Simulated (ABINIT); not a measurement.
An input for ABINIT 10.8.3.22 (patched build) (Ca2H6Os (Fm-3m)):

```
acell 3*1.0 Angstrom
rprim 
  0.000000000000 3.614821300000 3.614821300000
  3.614821300000 0.000000000000 3.614821300000
  3.614821300000 3.614821300000 0.000000000000
ntypat 3
znucl 20 1 76
natom 9
typat 1 1 2 2 2 2 2 2 3
xred 
  0.250000000000 0.250000000000 0.250000000000
  0.750000000000 0.750000000000 0.750000000000
  0.762819760000 0.237180240000 0.237180240000
  0.237180240000 0.762819760000 0.762819760000
  0.237180240000 0.762819760000 0.237180240000
  0.762819760000 0.237180240000 0.762819760000
  0.237180240000 0.237180240000 0.762819760000
  0.762819760000 0.762819760000 0.237180240000
  0.000000000000 0.000000000000 0.000000000000
pp_dirpath "pseudos"
pseudos "Ca.upf, H.upf, Os.upf"
ecut 33
ngkpt 2 2 2
nshiftk 1
shiftk 0 0 0
kptopt 1
chksymbreak 0
istwfk *1
occopt 1
irdwfk 1
optdriver 3
nband 52
ecuteps 3.2
inclvkb 2
awtr 1
symchi 1
indata_prefix "in"
outdata_prefix "out"
tmpdata_prefix "tmp"
```

```sh
abinit run.abi > log
```

**Question.** Estimate wall time and host memory on 1 MPI rank of Intel Xeon Platinum 8375C at 2.90GHz (Ice Lake), shared host.

It took 15 s; on shared hardware allow 7.7 s to 31 s. Peak host memory was 0.34 GiB.

[Paths, hosts, dates, memory and timing lines, banners, echoed tables and standing remarks are left out of the program output.]

[Logs are printed without paths, hosts, clocks, repeated set-up lines and the standing remarks that a program may print on its own settings, such as how far it seeks lower states.]

[Runs of the session that timed out or met a known fault of the program may be left out.]

[Hosts, paths, dates, database ids (printed as entryN), source tags and the programs' standing remarks are cut or masked in the printed files.]

[G0W0 gaps are taken among the corrected bands and points alone; a level outside them can change the order at an edge.]

[Where the unnamed code stands beside ABINIT at settings called matched, ABINIT's density can come from a denser mesh and the files from another edition; pairs whose starting gaps differed by over 0.03 eV were left out, so agreement reads better than it is.]
